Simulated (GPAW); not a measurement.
## BaPbO3 (Pm-3m): the O K absorption edge

Aim: the near-edge shape at the O K edge of BaPbO3 (Pm-3m), and what the core hole does to it.

Calculated with GPAW 26.7.0; X-ray absorption from dipole matrix elements to empty bands, plane-wave PAW LDA, without spin-orbit coupling.

## (1) The structure

Symmetry: Pm-3m, No. 221, cubic system. The conventional cell has a = 4.362 Å, b = 4.362 Å, c = 4.362 Å, α = 90.00°, β = 90.00°, γ = 90.00°. Nearest to Pb lie 6 O at 2.18 Å. Nearest to Ba lie 12 O at 3.08 Å. Nearest to O lie 2 Pb at 2.18 Å and 4 Ba at 3.08 Å. Farther neighbours and most contacts between anions are not listed.

Structure file:

```cif
data_structure
_symmetry_space_group_name_H-M 'Pm-3m'
_symmetry_Int_Tables_number 221
_cell_length_a 4.3622
_cell_length_b 4.3622
_cell_length_c 4.3622
_cell_angle_alpha 90.000
_cell_angle_beta 90.000
_cell_angle_gamma 90.000
_cell_volume 83.01
loop_
_atom_site_label
_atom_site_type_symbol
_atom_site_symmetry_multiplicity
_atom_site_Wyckoff_symbol
_atom_site_fract_x
_atom_site_fract_y
_atom_site_fract_z
_atom_site_occupancy
Pb1 Pb 1 a 0.00000 0.00000 0.00000 1
Ba1 Ba 1 b 0.50000 0.50000 0.50000 1
O1 O 3 d 0.50000 0.00000 0.00000 1
```

## (2) The field without a hole

The ground state comes first: it tells whether the system has a gap, which decides how the excited electron is treated.

The input, scf.py:

```python
import numpy as np
from ase import Atoms
from ase.parallel import parprint, paropen
from gpaw import GPAW, PW, FermiDirac, Mixer, MixerDif, setup_paths
from gpaw.test import gen
setup_paths.insert(0, '.')
gen('O', name='nch1s', xcname='LDA', corehole=(1, 0, 0), write_xml=True)
from gpaw.mpi import world
world.barrier()

atoms = Atoms('PbBaO3',
    cell=[[4.362221, 0, 0],
     [0, 4.362221, 0],
     [0, 0, 4.362221]],
    scaled_positions=[[0, 0, 0],
     [0.5, 0.5, 0.5],
     [0.5, 0, 0],
     [0, 0, 0.5],
     [0, 0.5, 0]],
    pbc=True)
atoms.calc = calc = GPAW(legacy_gpaw=True, mode=PW(500), xc='LDA', setups={2: 'nch1s'},
    kpts={'size': (6, 6, 6), 'gamma': True}, occupations=FermiDirac(0.05),
    charge=0, mixer=Mixer(0.1, 5, 50), maxiter=150,
    convergence={'density': 0.0001}, txt='scf.txt')
energy = atoms.get_potential_energy() + calc.get_reference_energy()
ef = calc.get_fermi_level()
out = dict(energy=energy, fermi=ef, forces=atoms.get_forces().tolist())
parprint(f'all-electron energy {energy:.4f} eV, Fermi level {ef:.4f} eV')
ev = np.array([[calc.get_eigenvalues(k, s) for k in range(len(calc.get_ibz_k_points()))] for s in range(calc.get_number_of_spins())])
out['homo'], out['lumo'], out['counts'] = ev[ev < ef].max(), ev[ev > ef].min(), sorted(set((ev < ef).sum((0, 2)).tolist()))
out['filled'] = (ev[:, 0] < ef).sum(1).tolist()
import json
with paropen('out.json', 'w') as f:
    json.dump(out, f)
```

Run with:

```sh
$ OMP_NUM_THREADS=1 mpirun -n 4 gpaw python scf.py
```

Numbers of over 12 decimals in the logs are rounded to 6 here.

The program printed:

```text
Input parameters:
  convergence: {density: 0.0001}
  kpts: {gamma: True,
         size: (6, 6, 6)}
  maxiter: 150
  mixer: {backend: pulay,
          beta: 0.1,
          method: separate,
          nmaxold: 5,
          weight: 50}
  mode: {ecut: 500.0,
         name: pw}
  occupations: {fixmagmom: False,
                name: fermi-dirac,
                width: 0.05}
  setups: {2: nch1s}

Initialize ...

[... PAW data sets ...]

Reference energy: -794162.431388  # eV

Spin-paired calculation

[... convergence settings ...]
Symmetries present (total): 16
  [... symmetry matrices ...]

216 k-points: 6 x 6 x 6 Monkhorst-Pack grid + [1/12,1/12,1/12]
40 k-points in the irreducible part of the Brillouin zone
       k-points in crystal coordinates                weights
   0:     0.00000000    0.00000000    0.00000000          1/216
   1:     0.00000000    0.16666667    0.00000000          4/216
   2:     0.00000000    0.16666667    0.16666667          4/216
   3:     0.00000000    0.33333333    0.00000000          4/216
   4:     0.00000000    0.33333333    0.16666667          8/216
   5:     0.00000000    0.33333333    0.33333333          4/216
   6:     0.00000000    0.50000000    0.00000000          2/216
   7:     0.00000000    0.50000000    0.16666667          4/216
   8:     0.00000000    0.50000000    0.33333333          4/216
   9:     0.00000000    0.50000000    0.50000000          1/216
          ...
  39:     0.50000000    0.50000000    0.50000000          1/216

Wave functions: Plane wave expansion
  Cutoff energy: 500.000 eV
  Number of coefficients (min, max): 2088, 2176
  Pulay-stress correction: 0.000000 eV/Ang^3 (de/decut=0.000000)
  Using FFTW library
  Wavefunction extrapolation:
    Improved wavefunction reuse through dual PAW basis

Occupation numbers: Fermi-Dirac:
  width: 0.0500  # eV

Eigensolver
   Davidson(niter=2)

Densities:
  Coarse grid: 24*24*24 grid
  Fine grid: 48*48*48 grid
  Total Charge: 0.000000

Density mixing:
  Method: separate
  Backend: pulay
  Linear mixing parameter: 0.1
  old densities: 5
  Width of damping distribution: 1.1
  Damping of long wavelength oscillations: 50

[... Hamiltonian set-up ...]
Number of atoms: 5
Number of atomic orbitals: 26
Number of bands in calculation: 26
Number of valence electrons: 42
Bands to converge: occupied

... initialized

Initializing position-dependent things.

Density initialized from atomic densities
Creating initial wave functions:
  26 bands from LCAO basis set

Positions:
   0 Pb     0.000000    0.000000    0.000000    ( 0.0000,  0.0000,  0.0000)
   1 Ba     2.181110    2.181110    2.181110    ( 0.0000,  0.0000,  0.0000)
   2 O      2.181110    0.000000    0.000000    ( 0.0000,  0.0000,  0.0000)
   3 O      0.000000    0.000000    2.181110    ( 0.0000,  0.0000,  0.0000)
   4 O      0.000000    2.181110    0.000000    ( 0.0000,  0.0000,  0.0000)

Unit cell:
           periodic     x           y           z      points  spacing
  1. axis:    yes    4.362221    0.000000    0.000000    24     0.1818
  2. axis:    yes    0.000000    4.362221    0.000000    24     0.1818
  3. axis:    yes    0.000000    0.000000    4.362221    24     0.1818

  Lengths:   4.362221   4.362221   4.362221
  Angles:   90.000000  90.000000  90.000000

Effective grid spacing dv^(1/3) = 0.1818

iter:   1   -35.207254
iter:   2   -33.495052   -0.31  -0.93
iter:   3   -32.127989   -0.42  -1.06
iter:   4   -32.282330   -0.66  -1.38
iter:   5   -32.046003   -1.95  -1.69
iter:   6   -32.056695   -2.49  -2.32
iter:   7   -32.046420c  -2.52  -2.27
iter:   8   -32.043458c  -3.89  -2.53
iter:   9   -32.043050c  -4.35  -2.77
iter:  10   -32.042992c  -4.55  -2.95
iter:  11   -32.043136c  -4.08  -3.20
iter:  12   -32.042796c  -4.83  -3.10
iter:  13   -32.042801c  -5.59  -3.98
iter:  14   -32.042796c  -6.14  -3.98
iter:  15   -32.042795c  -7.11  -4.33c
iter:  16   -32.042797c  -7.05  -4.41c
iter:  17   -32.042796c  -7.78c -4.32c

Converged after 17 iterations.

Dipole moment: (-0.000000, -0.000000, -0.000000) |e|*Ang

Energy contributions relative to reference atoms: (reference = -794162.431388)

Kinetic:        +22.690774
Potential:      -19.130173
External:        +0.000000
XC:             -35.312687
Entropy (-ST):   -0.009113
Local:           -0.286153
SIC:             +0.000000
--------------------------
Free energy:    -32.047353
Extrapolated:   -32.042796

Showing only first 2 kpts
 Kpt  Band  Eigenvalues  Occupancy
  0    19      5.22050    1.99999
  0    20      5.22050    1.99999
  0    21      5.22050    1.99999
  0    22     11.69545    0.00000

  1    19      5.17351    2.00000
  1    20      5.17351    2.00000
  1    21      5.79776    1.27139
  1    22     10.75093    0.00000

Fermi level: 5.82560

No gap
No difference between direct/indirect transitions

Forces in eV/Ang:
  0 Pb   -0.00000    0.00000    0.00000
  1 Ba    0.00000    0.00000    0.00000
  2 O     0.00000    0.00000    0.00000
  3 O     0.00000    0.00000    0.00000
  4 O     0.00000    0.00000    0.00000
Scalar-relativistic atomic LDA calculation for O (Oxygen, Z=8)
Core hole in 1s state (1s occupation: 2.0)
300 radial gridpoints.
|------------------------------------------------|
|------------------------------------------------|
[... the atom generator's iteration count ...]

Energy contributions:
-------------------------
Kinetic:      +74.266897
XC:            -7.772280
Potential:   -141.018865
-------------------------
Total:        -74.524248

state      eigenvalue         ekin         rmax
-----------------------------------------------
1s^2.0 :   -18.772897    28.821965        0.130
2s^2.0 :    -0.872866     3.204810        0.874
2p^4.0 :    -0.337925     2.553337        0.813
-----------------------------------------------
(units: Bohr and Hartree)

Generating PAW setup
Kinetic energy of the core from tauc = 57.689706
Cutoffs:
rc(s)=1.300
rc(p)=1.130
rc(d)=1.170
rc(vbar)=1.300
rc(comp)=1.260
rc(nct)=1.300

Kinetic energy of the core states: 57.643930
Charge: 0.0
Core electrons: 2.0
Valence electrons: 6.0
Pseudo-core charge: 0.000776
Shape function alpha=6.299
Pseudo-electron charge 5.666261
state    eigenvalue         norm
--------------------------------
2s(2) :    -0.872866     1.079797
*s    :     0.127134
2p(4) :    -0.337925     0.876472
*p    :     0.662075
*d    :     0.000000
--------------------------------

Diagonalizing with gridspacing h=0.050

state   all-electron     PAW
-------------------------------
2s:      -0.872866    -0.873954
2p:      -0.337925    -0.341740
*d:                    0.050276
*f:                    0.077289
-------------------------------
all-electron energy -794194.4742 eV, Fermi level 5.8256 eV
```

Run time: 14 s. Hardware: 4 MPI ranks of Arm Neoverse V2, shared host; peak memory 0.2 GiB.

The mesh shows no gap, so the system is treated as a metal and the core electron is put at the Fermi level (neutral cell).

## (3) Spectrum without a core hole, O atom 3

Without a hole the spectrum is the empty density of states of the right symmetry on the absorber, weighted by matrix elements. It needs only the small cell and serves as the baseline. The data set with a hole of occupation 0 only carries the core orbital.

The absorber has 2 Pb at 2.18 Å (linear, site symmetry 4/mmm).

The input, xas.py:

```python
import numpy as np
from ase import Atoms
from ase.parallel import parprint, paropen
from gpaw import GPAW, PW, FermiDirac, Mixer, MixerDif, setup_paths
from gpaw.test import gen
setup_paths.insert(0, '.')
gen('O', name='nch1s', xcname='LDA', corehole=(1, 0, 0), write_xml=True)
from gpaw.mpi import world
world.barrier()

atoms = Atoms('PbBaO3',
    cell=[[4.362221, 0, 0],
     [0, 4.362221, 0],
     [0, 0, 4.362221]],
    scaled_positions=[[0, 0, 0],
     [0.5, 0.5, 0.5],
     [0.5, 0, 0],
     [0, 0, 0.5],
     [0, 0.5, 0]],
    pbc=True)
atoms.calc = calc = GPAW(legacy_gpaw=True, mode=PW(500), xc='LDA', setups={2: 'nch1s'},
    kpts={'size': (8, 8, 8), 'gamma': True}, occupations=FermiDirac(0.1),
    charge=0, mixer=Mixer(0.1, 5, 50), maxiter=150,
    convergence={'density': 0.0001}, txt='scf.txt')
energy = atoms.get_potential_energy() + calc.get_reference_energy()
ef = calc.get_fermi_level()
out = dict(energy=energy, fermi=ef, forces=atoms.get_forces().tolist())
parprint(f'all-electron energy {energy:.4f} eV, Fermi level {ef:.4f} eV')
ev = np.array([[calc.get_eigenvalues(k, s) for k in range(len(calc.get_ibz_k_points()))] for s in range(calc.get_number_of_spins())])
out['homo'], out['lumo'], out['counts'] = ev[ev < ef].max(), ev[ev > ef].min(), sorted(set((ev < ef).sum((0, 2)).tolist()))
out['filled'] = (ev[:, 0] < ef).sum(1).tolist()

from ase.units import Ha
from gpaw.xas import dipole_matrix_elements
nb = int(calc.get_number_of_electrons() / 2) + 53
top, nb = nb, nb + 8 + nb // 12
nscf = calc.fixed_density(kpts={'size': (5, 5, 5), 'gamma': True}, nbands=nb,
    convergence={'bands': top, 'eigenstates': 1e-5}, maxiter=60, txt='nscf.txt')
cell = atoms.cell.array
ops = [cell.T @ U.T @ np.linalg.inv(cell.T) for U in nscf.wfs.kd.symmetry.op_scc]
E = np.arange(-25, 34, 0.1)
fwhm = np.interp(E, [4, 25], [0.9, 3.5])
Y, X, zero, highest = 0, 0, 1e9, 1e9
for spin in range(nscf.get_number_of_spins()):
    wfs = nscf.wfs
    A = dipole_matrix_elements(wfs.setups[2])
    eps = np.zeros((wfs.kd.nibzkpts, nb))
    d = np.zeros((3, A.shape[1], wfs.kd.nibzkpts, nb), complex)
    for kpt in wfs.kpt_u:
        if kpt.s == spin and 2 in kpt.P_ani:
            eps[kpt.k] = kpt.eps_n * Ha
            d[:, :, kpt.k] = (kpt.weight * wfs.nspins / 2) ** 0.5 * np.inner(A, kpt.P_ani[2])
    world.sum(eps)
    world.sum(d)
    T = np.einsum('amkn,bmkn->abkn', d, d.conj()).real
    T = sum(np.einsum('ai,ijkn,bj->abkn', R, T, R) for R in ops) / len(ops)
    empty = eps > ef
    zero, highest = min(zero, eps[empty].min()), min(highest, eps[:, top - 1].min())
    lines = [(eps, T, empty)] if spin == 0 else lines + [(eps, T, empty)]
for eps, T, empty in lines:
    f = np.einsum('aakn->akn', T).reshape(3, -1)
    x = eps.ravel() - zero
    w = np.interp(x, E, fwhm) / 2.35482
    g = np.exp(-0.5 * ((E[:, None] - x) / w) ** 2) / (w * (2 * np.pi) ** 0.5)
    Y = Y + (f * empty.ravel()) @ g.T
    X = X + (f * ~empty.ravel()) @ g.T
out.update(E=E.round(2).tolist(), xas=Y.tolist(), xes=X.tolist(), zero=zero, valid=highest - zero, nk=len(eps), nb=nb)
for i in range(0, len(E), 10):
    parprint(f'{E[i]:7.2f}', *(f'{v:10.3e}' for v in Y[:, i]))
import json
with paropen('out.json', 'w') as f:
    json.dump(out, f)
```

Run with:

```sh
$ OMP_NUM_THREADS=1 mpirun -n 4 gpaw python xas.py
```

The program printed:

```text
Input parameters:
  convergence: {density: 0.0001}
  kpts: {gamma: True,
         size: (8, 8, 8)}
  maxiter: 150
  mixer: {backend: pulay,
          beta: 0.1,
          method: separate,
          nmaxold: 5,
          weight: 50}
  mode: {ecut: 500.0,
         name: pw}
  occupations: {fixmagmom: False,
                name: fermi-dirac,
                width: 0.1}
  setups: {2: nch1s}

Initialize ...

[...]
*p    :     0.662075
*d    :     0.000000
--------------------------------

Diagonalizing with gridspacing h=0.050

state   all-electron     PAW
-------------------------------
2s:      -0.872866    -0.873954
2p:      -0.337925    -0.341740
*d:                    0.050276
*f:                    0.077289
-------------------------------
all-electron energy -794194.4716 eV, Fermi level 5.9178 eV
[...]
32.00  1.408e-04  4.815e-05  4.815e-05
  33.00  1.136e-04  4.108e-05  4.108e-05
[key lines of the parts left out:]
Converged after 15 iterations.
Dipole moment: (-0.000000, -0.000000, -0.000000) |e|*Ang
Free energy:    -32.057039
Fermi level: 5.91784
```

It took 33 s on 4 MPI ranks; peak memory 0.26 GiB; 2.2 min of CPU time.

The O K spectrum, O atom 3, no core hole (energy from the lowest empty level; intensity scaled to a mean of 1 over the first 20 eV):

```csv
E (eV),intensity
-2.0,0.00
-1.5,0.00
-1.0,0.01
-0.5,0.08
0.0,0.25
0.5,0.41
1.0,0.37
1.5,0.23
2.0,0.72
2.5,1.45
3.0,1.03
3.5,1.11
4.0,0.79
4.5,0.26
5.0,0.43
5.5,1.06
6.0,1.64
6.5,1.87
7.0,2.06
7.5,1.97
8.0,1.70
8.5,1.60
9.0,1.63
9.5,1.64
10.0,1.61
10.5,1.54
11.0,1.41
11.5,1.21
12.0,0.99
12.5,0.84
13.0,0.78
13.5,0.76
14.0,0.72
14.5,0.66
15.0,0.63
15.5,0.67
16.0,0.74
16.5,0.82
17.0,0.86
17.5,0.84
18.0,0.77
18.5,0.66
19.0,0.56
19.5,0.50
20.0,0.47
20.5,0.46
21.0,0.47
21.5,0.48
22.0,0.49
22.5,0.50
23.0,0.52
23.5,0.54
24.0,0.57
24.5,0.61
25.0,0.64
25.5,0.68
26.0,0.73
26.5,0.79
27.0,0.86
27.5,0.95
28.0,1.04
28.5,1.13
29.0,1.19
29.5,1.23
30.0,1.23
30.5,1.20
31.0,1.13
31.5,1.03
32.0,0.93
```

Main maxima below 24 eV (height): 0.7 eV (0.43), 2.5 eV (1.45), 3.6 eV (1.15), 7.1 eV (2.07), 9.3 eV (1.64) and 17.1 eV (0.87). A K edge sees empty p states on the absorber.

The same matrix elements for filled bands give the O K emission of O atom 3 (ground-state approximation; energy from the lowest empty level, largest value 1):

```csv
E (eV),emission
-24.00,0.00
-23.25,0.00
-22.50,0.00
-21.75,0.00
-21.00,0.00
-20.25,0.00
-19.50,0.00
-18.75,0.00
-18.00,0.00
-17.25,0.00
-16.50,0.00
-15.75,0.00
-15.00,0.01
-14.25,0.00
-13.50,0.00
-12.75,0.00
-12.00,0.00
-11.25,0.00
-10.50,0.00
-9.75,0.00
-9.00,0.01
-8.25,0.02
-7.50,0.03
-6.75,0.03
-6.00,0.02
-5.25,0.02
-4.50,0.10
-3.75,0.09
-3.00,0.20
-2.25,0.41
-1.50,0.86
-0.75,0.85
0.00,0.14
0.75,0.00
1.50,0.00
2.25,0.00
3.00,0.00
```

Emission maxima: -1.2 eV (1.00).

## (4) Supercell without a hole, the energy reference

The photon energy needs a difference of total energies, so the cell and mesh of the coming hole run are first run without a hole.

Edit scf.py of step 2 so:

```diff
@@ -10,14 +10,19 @@
 
-atoms = Atoms('PbBaO3',
-    cell=[[4.362221, 0, 0],
-     [0, 4.362221, 0],
-     [0, 0, 4.362221]],
+atoms = Atoms('Pb2Ba2O6',
+    cell=[[4.362221, 0, 4.362221],
+     [0, 4.362221, 4.362221],
+     [0, -4.362221, 4.362221]],
     scaled_positions=[[0, 0, 0],
-     [0.5, 0.5, 0.5],
-     [0.5, 0, 0],
-     [0, 0, 0.5],
-     [0, 0.5, 0]],
+     [0, 0.5, 0.5],
+     [0.5, 0.25, 0.75],
+     [0.5, 0.75, 0.25],
+     [0.5, 0.75, 0.75],
+     [0.5, 0.25, 0.25],
+     [0, 0.25, 0.25],
+     [0, 0.75, 0.75],
+     [0, 0.25, 0.75],
+     [0, 0.75, 0.25]],
     pbc=True)
-atoms.calc = calc = GPAW(legacy_gpaw=True, mode=PW(500), xc='LDA', setups={2: 'nch1s'},
-    kpts={'size': (6, 6, 6), 'gamma': True}, occupations=FermiDirac(0.05),
+atoms.calc = calc = GPAW(legacy_gpaw=True, mode=PW(500), xc='LDA', setups={4: 'nch1s'},
+    kpts={'size': (4, 4, 4), 'gamma': True}, occupations=FermiDirac(0.1),
     charge=0, mixer=Mixer(0.1, 5, 50), maxiter=150,
```

Run with:

```sh
$ OMP_NUM_THREADS=1 mpirun -n 4 gpaw python scf.py
```

The program printed:

```text
Input parameters:
  convergence: {density: 0.0001}
  kpts: {gamma: True,
         size: (4, 4, 4)}
  maxiter: 150
  mixer: {backend: pulay,
          beta: 0.1,
          method: separate,
          nmaxold: 5,
          weight: 50}
  mode: {ecut: 500.0,
         name: pw}
  occupations: {fixmagmom: False,
                name: fermi-dirac,
                width: 0.1}
  setups: {4: nch1s}

Initialize ...

[...]
2s(2) :    -0.872866     1.079797
*s    :     0.127134
2p(4) :    -0.337925     0.876472
*p    :     0.662075
*d    :     0.000000
--------------------------------

Diagonalizing with gridspacing h=0.050

state   all-electron     PAW
-------------------------------
2s:      -0.872866    -0.873954
2p:      -0.337925    -0.341740
*d:                    0.050276
*f:                    0.077289
-------------------------------
all-electron energy -1588388.9178 eV, Fermi level 5.9573 eV
[key lines of the parts left out:]
Converged after 15 iterations.
Dipole moment: (0.000000, 0.000000, 0.000000) |e|*Ang
Free energy:    -64.087770
Fermi level: 5.95728
```

Run time: 20 s. Hardware: 4 MPI ranks; peak memory 0.26 GiB; 81 s of CPU time.

Reference energy: -1588388.918 eV with the cores included.

(Continued in part 2 of 2.)

[Banner, clock and machine lines of the logs are left out without a mark of their own.]

[Logs are printed without paths, hosts, clocks, repeated set-up lines and the standing remarks that a program may print on its own settings, such as how far it seeks lower states.]

[Hosts, paths, dates, database ids (printed as entryN), source tags and the programs' standing remarks are cut or masked in the printed files.]

[Lists of maxima count a maximum above −3 eV only where it reaches 4 % of the highest in the window and stands out from its surroundings by 2 % of it (1.5 % where it reaches 55 %); shoulders and weaker maxima are passed over, and of the rest the first, up to two pre-edge ones and the few strongest are named.]

[This study's Quantum ESPRESSO runs used version 7.5.]
